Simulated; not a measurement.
# I_F (0) in a 54-atom cell of LiF (Fm-3m), part 2 of 2

Aim: the structure, spin and electronic states of I_F in LiF (Fm-3m) with charge 0. The model is a cell of 54 host atoms with 1 F taken out and 1 I put in.

Plane-wave PAW DFT, PBEsol and HSE06; relaxation and single points of a defect supercell.

So far: Set-up; Relaxation, PBEsol.

## (3) Geometry, HSE06

Level of this step: plane-wave PAW DFT, HSE06; relaxation of all atoms of a supercell; PAW set soft_1.

A change of functional changes the forces, most of all where a carrier localises, so the structure is relaxed again under HSE06.

The sampling is now the zone centre alone.

The input, q0.hrelax/input.yaml:

```yaml
crystal:
  checkpoint: "../q0.relax.run"
  host: checkpoint
basis:
  ecutwfc: 420
  xc_grid: 2
hamiltonian:
  xc: hse06
  pseudopotentials: { kind: paw, paw: { folder: soft_1 } }
kpoints:
  mp_grid: { grid: [1, 1, 1] }
scf:
  occupations: { method: fixed }
  max_iter: 60
output:
  forces: true
  charged_corrections:
    epsilon: 2.09
    static_epsilon: 9.46
    defect_position: [0.5, 0.5, 0.5]
relax:
  f_tol: 0.03
  max_steps: 40
  escape_saddle: false
checkpoint:
  read: "../q0.relax.run"
  write: "../q0.hrelax.run"
  compress: false
  write_wavefunctions: true
  write_every: 100000
```

Started as:

```
dft run input.yaml --threads 4 --pin off --max-ram 14131MiB --backend cpu --events-out ev --progress --plain --runs-dir out
```

Numbers of over 12 decimals in the logs are rounded to 6 here.

The program printed:

```text
[...]
Warning: checkpoint.read: hamiltonian.xc differs: saved pbesol, current hse06; the SCF iterates under this deck's functional from the saved state
crystal.checkpoint: the structure is that of <dir>, a `relax` run, at its step 5: its result, under pbesol at a charge of 0 e; 54 atoms read, 0 with a starting moment; this deck's functional is hse06; crystal.structure_sha256 for this input is
exact exchange: scf.exx.singularity resolves to wigner_seitz, which cuts the screened interaction at the faces of the exchange supercell's Wigner-Seitz cell, so that each pair interacts once, at the shortest of its separations (the periodic images that this [...]
[...]
davidson cushion auto → on  (no smearing: the cushion is to keep the highest requested band from converging to the state above it; pin scf.eigensolver.cushion to override)
Crystal: 54 atoms, lattice volume = 434.138 Å³
Basis set: ecut = 420 eV, 8441 PW (Γ), exchange–correlation on 120×120×120 points (8 copies of the dense FFT grid, shifted against one another)
Bands: 194, of which v1, the nominal top of the filled ones, is band 140 counted from 1 (139 counted from 0)
Symmetry: 1 space group operations
[...]
k-points: 1
[...]
SCF iter   7: F=-34133.826311 eV  HF=-34133.826311 eV  |F-HF|=3.70e-8  |Δ(HF+E_count)|=   1.19e-6  Δρ=3.98e-6  dr2=3.23e-8  ethr=3.44e-10  ⟨swp⟩=4.0  Hψ=572  notcnv=0
SCF 1 converged in 7 iterations: F = -34133.826311 eV  dr2 = 3.23e-8
[...]
Exchange kernel: α = 0.2500, screened, ω = 0.2079 Å⁻¹, Wigner–Seitz truncation, v(0) = 756.1773 eV·Å³, q-mesh 1×1×1, nearest image of the exchange supercell L = 8.50 Å, pair-density grid 36×36×36, without the augmentation charges, whose exchange is taken in [...]
Frozen-core exchange: fock
[...]
SCF iter   7: F=-34137.825031 eV  HF=-34137.825074 eV  |F-HF|=4.29e-5  |Δ(HF+E_count)|=   6.92e-5  Δρ=1.89e-5  dr2=4.51e-6  ethr=3.11e-9  ⟨swp⟩=4.0  Hψ=706  notcnv=0
SCF 2 stopped early in 7 iterations: F = -34137.825031 eV  dr2 = 4.51e-6
  Residual-converged pass: ⟨swp⟩=3.0  Hψ=378  notcnv=0  max |occ|·‖R‖ = 6.2e-6 eV (tolerance 6.7e-6 eV)  dr2=4.51e-6  dr2_onsite=1.03e-7  max |Δocc| = 0.0e0
hybrid outer 1: dexx = +6.197e-2 eV, tail = 1.34e-4 eV
SCF iter   1: F=—  HF=-34137.826771 eV  |F-HF|=—  |Δ(HF+E_count)|=         —  Δρ=4.94e-5  dr2=7.76e-6  ethr=2.40e-7  ⟨swp⟩=3.0  Hψ=484  notcnv=0
[...]
SCF iter   3: F=-34137.826771 eV  HF=-34137.826771 eV  |F-HF|=6.72e-8  |Δ(HF+E_count)|=   1.05e-6  Δρ=5.77e-6  dr2=7.66e-8  ethr=6.96e-11  ⟨swp⟩=5.0  Hψ=617  notcnv=0
SCF 3 converged in 3 iterations: F = -34137.826771 eV  dr2 = 7.66e-8
[...]
hybrid outer 2: dexx = +1.336e-6 eV, tail = 2.07e-7 eV, Δε = 2.31e-3 eV (about 1.00e-4 eV left of the loop's levels), ΔF = 6.02e-4 eV/Å (tail 3.09e-4)
relax step   1: F+E_penalty+E_count = -34137.82677119 eV  Δ(F+E_penalty+E_count) = +0.000e0 eV  max|allowed force component| = 6.256e-2 eV/Å  Δτ_max = 0.0000 Å  (17 SCF iters, accepted)
[...]
relax step   2: F+E_penalty+E_count = -34137.82927161 eV  Δ(F+E_penalty+E_count) = -2.500e-3 eV  max|allowed force component| = 3.683e-2 eV/Å  Δτ_max = 0.0036 Å  (9 SCF iters, accepted)
relax step   3: F+E_penalty+E_count = -34137.84536093 eV  Δ(F+E_penalty+E_count) = -1.609e-2 eV  max|allowed force component| = 7.127e-2 eV/Å  Δτ_max = 0.0949 Å  (13 SCF iters, accepted)
relax step   4: F+E_penalty+E_count = -34137.84737679 eV  Δ(F+E_penalty+E_count) = -2.016e-3 eV  max|allowed force component| = 8.997e-3 eV/Å  Δτ_max = 0.0157 Å  (9 SCF iters, dr2 threshold 1.76e-6 eV, accepted)
[...]
relax step   5: F+E_penalty+E_count = -34137.84737681 eV  Δ(F+E_penalty+E_count) = -2.186e-8 eV  max|allowed force component| = 9.015e-3 eV/Å  Δτ_max = 0.0000 Å  (4 SCF iters, accepted)
hybrid SCF converged: 2 outer / 4 inner (+0 warm-up), last move |dexx| = 4.20e-10 eV, tail = 3.97e-9 eV
Stability not checked: this state was not tested for a lower state beside it, because the functional holds exact exchange (a hybrid, or Hartree-Fock), whose exchange loop this test does not read (fock_operator; see scf.lower_state_search)
Free energy (F): -34137.847377 eV
[...]
Internal energy: -34137.847377 eV  (E = F + TS)
E sigma→0 (E₀):  -34137.847377 eV
Fermi energy:    3.585013 eV
[...]
--- Forces (eV/Å), atoms counted from 1 ---
  atom   1  Li    -0.00006032    -0.00019303    -0.00014365
  atom   2  F      0.00245249     0.00267061     0.00125885
  [... 21 atoms left out ...]
  atom  24  F     -0.00019950     0.00173211    -0.00307772
  [... 3 atoms left out ...]
  atom  28  I      0.00017598    -0.00002363     0.00044348
  atom  29  Li    -0.00072883     0.00105923    -0.00879231
  atom  30  F      0.00177914     0.00273539     0.00039493
  [... 2 atoms left out ...]
  atom  33  Li    -0.00009376    -0.00831327     0.00055128
  [... 1 atom left out ...]
  atom  35  Li     0.00871066    -0.00066189    -0.00047774
  [... 4 atoms left out ...]
  atom  40  F     -0.00371134     0.00274471     0.00092835
  [... 4 atoms left out ...]
  atom  45  Li    -0.00854982     0.00009147     0.00109315
  [... 1 atom left out ...]
  atom  47  Li     0.00115921     0.00901437     0.00114546
  [... 3 atoms left out ...]
  atom  51  Li    -0.00016527    -0.00051354     0.00848826
  [... 3 atoms left out ...]
  max |Σ_I F_I| component: 2.67e-5 eV/Å
--- Band table (eV) ---
[...]
guard bands above this table: 18 of the run's 194 bands. The solve was not asked for them (output.publish_guard_bands: true or output.eigenvalues: true publishes all)
--- Relaxed structure (5 steps of the walk, 5 accepted, 0 SCFs on fresh bases) ---
  F+E_penalty+E_count = -34137.84737681 eV   max|allowed force component| = 9.015e-3 eV/Å
  atoms:
    - { symbol: Li, position: [-0.000284, 0.000415, -0.000347] }
    - { symbol: F, position: [0.167247, 0.165117, 0.165731] }
    [... 21 atoms left out ...]
    - { symbol: F, position: [0.495215, 0.152189, 0.846983] }
    [... 3 atoms left out ...]
    - { symbol: I, position: [0.499493, 0.501214, 0.498887] }
    - { symbol: Li, position: [0.330010, 0.279542, 0.694961] }
    - { symbol: F, position: [0.505013, 0.495725, 0.847193] }
    [... 2 atoms left out ...]
    - { symbol: Li, position: [0.303592, 0.668690, 0.304272] }
    [... 1 atom left out ...]
    - { symbol: Li, position: [0.277918, 0.695551, 0.695459] }
    [... 4 atoms left out ...]
    - { symbol: F, position: [0.849474, 0.153826, 0.493176] }
    [... 4 atoms left out ...]
    - { symbol: Li, position: [0.721187, 0.304412, 0.304757] }
    [... 1 atom left out ...]
    - { symbol: Li, position: [0.694705, 0.330188, 0.694984] }
    [... 3 atoms left out ...]
    - { symbol: Li, position: [0.668559, 0.722833, 0.304276] }
    [... 3 atoms left out ...]
```

Run time: 2 min. Hardware: 4 threads of Arm Neoverse V1, shared host; peak memory 0.98 GiB; 7.4 min of CPU time.

Relaxation path:

```
step  energy less that of the first step (eV)  largest force component (eV/Å)
   1                                   0.0000                          0.0626
   2                                  -0.0025                          0.0368
   3                                  -0.0186                          0.0713
   4                                  -0.0206                          0.0090
   5                                  -0.0206                          0.0090
```

The atoms that moved most (Å):

```
atom      dx      dy      dz  length
Li45  -0.002   0.071   0.083   0.109
Li47   0.075   0.004   0.077   0.108
Li35   0.001  -0.085  -0.064   0.107
Li29  -0.067   0.065  -0.005   0.094
Li51   0.064  -0.065  -0.002   0.091
Li33  -0.069  -0.001  -0.049   0.085
 F22   0.008   0.009  -0.027   0.030
 F30  -0.010   0.027   0.004   0.029
```

The largest force component ends at 0.0090 eV/Å, within the tolerance of 0.03 eV/Å. The energy fell by 0.02 eV.

Neighbours of I28 at the end:

```
atom  distance (Å)
Li51         2.359
Li33         2.359
Li35         2.360
Li45         2.360
Li47         2.361
Li29         2.361
 F32         2.957
 F44         2.958
 F16         2.959
 F26         2.959
 F46         2.961
 F30         2.961
 F34         2.961
 F12         2.962
 F22         2.962
 F10         2.962
```

## (4) Single point

This run also reports how far each state near the gap is spread.

The input, q0.hyb/input.yaml:

```yaml
crystal:
  checkpoint: "../q0.hrelax.run"
  host: checkpoint
basis:
  ecutwfc: 420
  xc_grid: 2
hamiltonian:
  xc: hse06
  pseudopotentials: { kind: paw, paw: { folder: soft_1 } }
kpoints:
  mp_grid: { grid: [1, 1, 1] }
scf:
  occupations: { method: fermi_dirac, width: 0.01 }
  max_iter: 60
output:
  forces: true
  charged_corrections:
    epsilon: 2.09
    static_epsilon: 9.46
    defect_position: [0.5, 0.5, 0.5]
  eigenvalues: true
  eigenstates: { localisation: true }
  populations: true
checkpoint:
  read: "../q0.hrelax.run"
  write: "../q0.hyb.run"
  compress: false
  write_wavefunctions: false
  write_every: 100000
```

The program printed:

```text
[...]
Warning: checkpoint.read: where the exact-exchange loop starts from the saved orbitals it accepts no state on its first cycle, because this run fills its levels by another recipe than the state's run did (scf.occupations, or the total moment that [...]
[...]
Crystal: 54 atoms, lattice volume = 434.138 Å³
Basis set: ecut = 420 eV, 8441 PW (Γ), exchange–correlation on 120×120×120 points (8 copies of the dense FFT grid, shifted against one another)
Bands: 194, of which v1, the nominal top of the filled ones, is band 140 counted from 1 (139 counted from 0)
Symmetry: 1 space group operations
[...]
k-points: 1
[...]
Stability of the state it starts from, as read at its close in the unpolarized treatment: not read, because the functional holds exact exchange (a hybrid, or Hartree-Fock), whose exchange loop this test does not read (fock_operator)
[...]
Frozen-core exchange: fock
[...]
[... 2 atoms left out ...]
  atom  33  Li    -0.00009237    -0.00831023     0.00055237
  [... 1 atom left out ...]
  atom  35  Li     0.00870947    -0.00066057    -0.00047632
  [... 9 atoms left out ...]
  atom  45  Li    -0.00854796     0.00008967     0.00109194
  atom  46  F      0.00066389     0.00325359     0.00256855
  atom  47  Li     0.00115871     0.00901420     0.00114470
  [... 3 atoms left out ...]
  atom  51  Li    -0.00016659    -0.00051253     0.00848420
  [... 3 atoms left out ...]
  max |Σ_I F_I| component: 5.95e-6 eV/Å
--- Band table (eV) ---
[...]
--- Löwdin populations: 54 sites ---
  site symbol       q [e]
     0     Li      2.2092
     1      F      7.7422
  [... 21 atoms left out ...]
    23      F      7.7487
  [... 3 atoms left out ...]
    27      I     17.4433
    28     Li      2.2390
    29      F      7.7488
  [... 2 atoms left out ...]
    32     Li      2.2390
  [... 1 atom left out ...]
    34     Li      2.2390
  [... 9 atoms left out ...]
    44     Li      2.2390
    45      F      7.7488
    46     Li      2.2391
  [... 3 atoms left out ...]
    50     Li      2.2391
  [... 3 atoms left out ...]
  spilling = 0.004836 (of n_electrons = 280.000000)
[key lines of the parts left out:]
Free energy (F): -34137.847377 eV
Fermi energy:    7.774318 eV
```

It took 26 s on 4 threads; peak memory 0.99 GiB.

States next to the filling edge at the first k-point, on the run's own zero (eigenstates.tsv). The participation number counts the atoms that a state is spread over, of 54; bands count from 0.

```
spin  band  energy (eV)  occupation  participation  largest share on  share
both   134        0.111        2.00           16.2               F44   0.09
both   135        0.111        2.00           16.3               F54   0.10
both   136        0.121        2.00           20.7               F16   0.07
both   137        3.574        2.00            3.4               I28   0.52
both   138        3.575        2.00            3.4               I28   0.52
both   139        3.585        2.00            3.4               I28   0.53
both   140       11.958        0.00           52.2               F14   0.02
both   141       12.791        0.00           31.0               I28   0.08
both   142       12.791        0.00           31.0               I28   0.08
both   143       12.873        0.00           35.6               I28   0.08
both   144       13.355        0.00           40.6               F38   0.05
```

Under HSE06 at the zone centre alone, the highest filled state is spread over 3 of 54 atoms, and the lowest empty one, 8.37 eV above it, is spread over 52 of 54 atoms.

Valence electrons by atom (Löwdin), nearest atoms first, with the excess over far atoms of the same element, which can also hold differences between inequivalent host sites (the log counts sites from 0):

```
atom  distance from the centre (Å)  electrons  excess
 I28                          0.01     17.443       -
Li47                          2.35      2.239   0.031
Li29                          2.36      2.239   0.031
Li45                          2.36      2.239   0.031
Li35                          2.36      2.239   0.031
Li51                          2.36      2.239   0.031
Li33                          2.37      2.239   0.031
 F24                          2.95      7.749   0.006
```

## (5) Single point

The energy is taken again at one point at (¼, ¼, ¼), on the same structure.

The sampling is now one point at (¼, ¼, ¼).

q0.hybq/input.yaml, as its differences from q0.hyb/input.yaml of step 4:

```diff
@@ -10,3 +10,3 @@
 kpoints:
-  mp_grid: { grid: [1, 1, 1] }
+  mp_grid: { grid: [1, 1, 1], shift: [0.25, 0.25, 0.25] }
 scf:
@@ -21,7 +21,5 @@
   eigenvalues: true
-  eigenstates: { localisation: true }
-  populations: true
 checkpoint:
   read: "../q0.hrelax.run"
-  write: "../q0.hyb.run"
+  write: "../q0.hybq.run"
   compress: false
```

The program printed:

```text
[...]
Warning: kpoints.mp_grid.shift: disabling space-group detection — at a shift other than 0 and half a step a hybrid functional's run that is held to the crystal's symmetry can end above its lowest state, and by default nothing tells of it, so the full k-mesh [...]
[...]
Crystal: 54 atoms, lattice volume = 434.138 Å³
Basis set: ecut = 420 eV, 8441 PW (Γ), exchange–correlation on 120×120×120 points (8 copies of the dense FFT grid, shifted against one another)
Bands: 194, of which v1, the nominal top of the filled ones, is band 140 counted from 1 (139 counted from 0)
Symmetry: 1 space group operations
k-points: 1
[...]
SCF iter   3: F=-34134.211710 eV  HF=-34134.211727 eV  |F-HF|=1.71e-5  |Δ(HF+E_count)|=   6.28e-3  Δρ=5.14e-4  dr2=9.24e-4  ethr=3.21e-7  ⟨swp⟩=2.0  Hψ=891  notcnv=0
SCF 1 stopped early in 3 iterations: F = -34134.211710 eV  dr2 = 9.24e-4
[...]
Frozen-core exchange: fock
[...]
Free energy (F): -34138.196031 eV
[...]
Internal energy: -34138.196031 eV  (E = F + TS)
E sigma→0 (E₀):  -34138.196031 eV
Fermi energy:    7.857399 eV
[...]
--- Forces (eV/Å), atoms counted from 1 ---
  atom   1  Li    -0.00005860    -0.00024665    -0.00010303
  atom   2  F      0.00395209     0.00176873     0.00171568
  [... 21 atoms left out ...]
  atom  24  F     -0.00101343     0.00162487     0.00086450
  [... 3 atoms left out ...]
  atom  28  I      0.00013224     0.00147109    -0.00067885
  atom  29  Li     0.00451661    -0.00199364    -0.01001258
  atom  30  F      0.01741081    -0.00963353    -0.00012689
  [... 2 atoms left out ...]
  atom  33  Li     0.00302696    -0.01568558     0.00372548
  [... 1 atom left out ...]
  atom  35  Li     0.00437958     0.00156400     0.00213709
  [... 9 atoms left out ...]
  atom  45  Li    -0.00422523    -0.00230825    -0.00137498
  atom  46  F     -0.00379634    -0.00870620     0.01833956
  atom  47  Li    -0.00188778     0.01559672    -0.00198217
  [... 3 atoms left out ...]
  atom  51  Li    -0.00564163     0.00254116     0.01005007
  [... 3 atoms left out ...]
  max |Σ_I F_I| component: 1.50e-5 eV/Å
--- Band table (eV) ---
[...]
```

The job ended after 67 s (4 threads; peak memory 1.2 GiB; 4 min of CPU time).

Under HSE06 at one point at (¼, ¼, ¼) the largest force component on this structure is 0.02 eV/Å. Filled and empty levels lie 8.62 eV apart.

From the caveats of place-levels on the HSE06 run of this state at one point at (¼, ¼, ¼), each cut to its opening words:

- charge 0: its alignment with the host at atomic sites is doubtful: the cell is too small to show whether the defect's potential has decayed: take a larger one

## (6) Results

```json
{
  "charge": "0",
  "total moment": "none, the run has no spin polarisation",
  "energy gained in the first finished relaxation of this state as set up": "6.30 eV, from the randomly displaced start",
  "largest displacement from the ideal sites (HSE06)": "0.42 Å, counted against the far atoms",
  "neighbours of I28 (HSE06)": "Li 2.36, Li 2.36, Li 2.36, Li 2.36, Li 2.36, Li 2.36 Å",
  "move of I28 off its site": "0.01 Å",
  "highest filled state at the first k-point": "spread over 3 of 54 atoms",
  "lowest empty state at the first k-point": "8.37 eV above it, spread over 52 of 54 atoms"
}
```

In words: At charge 0 the cell relaxes by 6.30 eV from its start (a figure that depends in part on that start) in its first finished relaxation; after the last one (HSE06) atoms stand up to 0.42 Å from the ideal sites; at the first k-point the highest filled state is spread over 3 of 54 atoms and the lowest empty one lies 8.37 eV above it. place-levels (HSE06) holds charge 0 at 0 μB, and puts (+1/0) at 3.44 eV and (0/−1) at 11.63 eV (with band filling) above the valence top, with a gap of 11.55 eV. The energy fell by 6.302 eV from the randomly displaced start; against the sites as typed, Li33 ends farthest off, by 0.38 Å, once the mean shift is taken out. Under HSE06, from the first step to the last the energy fell by 0.021 eV, and the largest move was 0.11 Å (Li45 and 1 other atom alike). Limits: one k-point off the zone centre stands for the whole zone; the images are only 8.5 Å apart; spin–orbit coupling, which can matter with heavy atoms, is left out.

[Logs are printed without paths, hosts, clocks, repeated set-up lines and the standing remarks that a program may print on its own settings, such as how far it seeks lower states.]

[Hosts, paths, dates, database ids (printed as entryN), source tags and the programs' standing remarks are cut or masked in the printed files.]

[A defect's name tells the site on which it was built; relaxed atoms can leave that site.]

[For some hosts the program warned that the k-mesh of the response run may be too coarse for force constants and the static dielectric constant; such warnings are not shown here.]
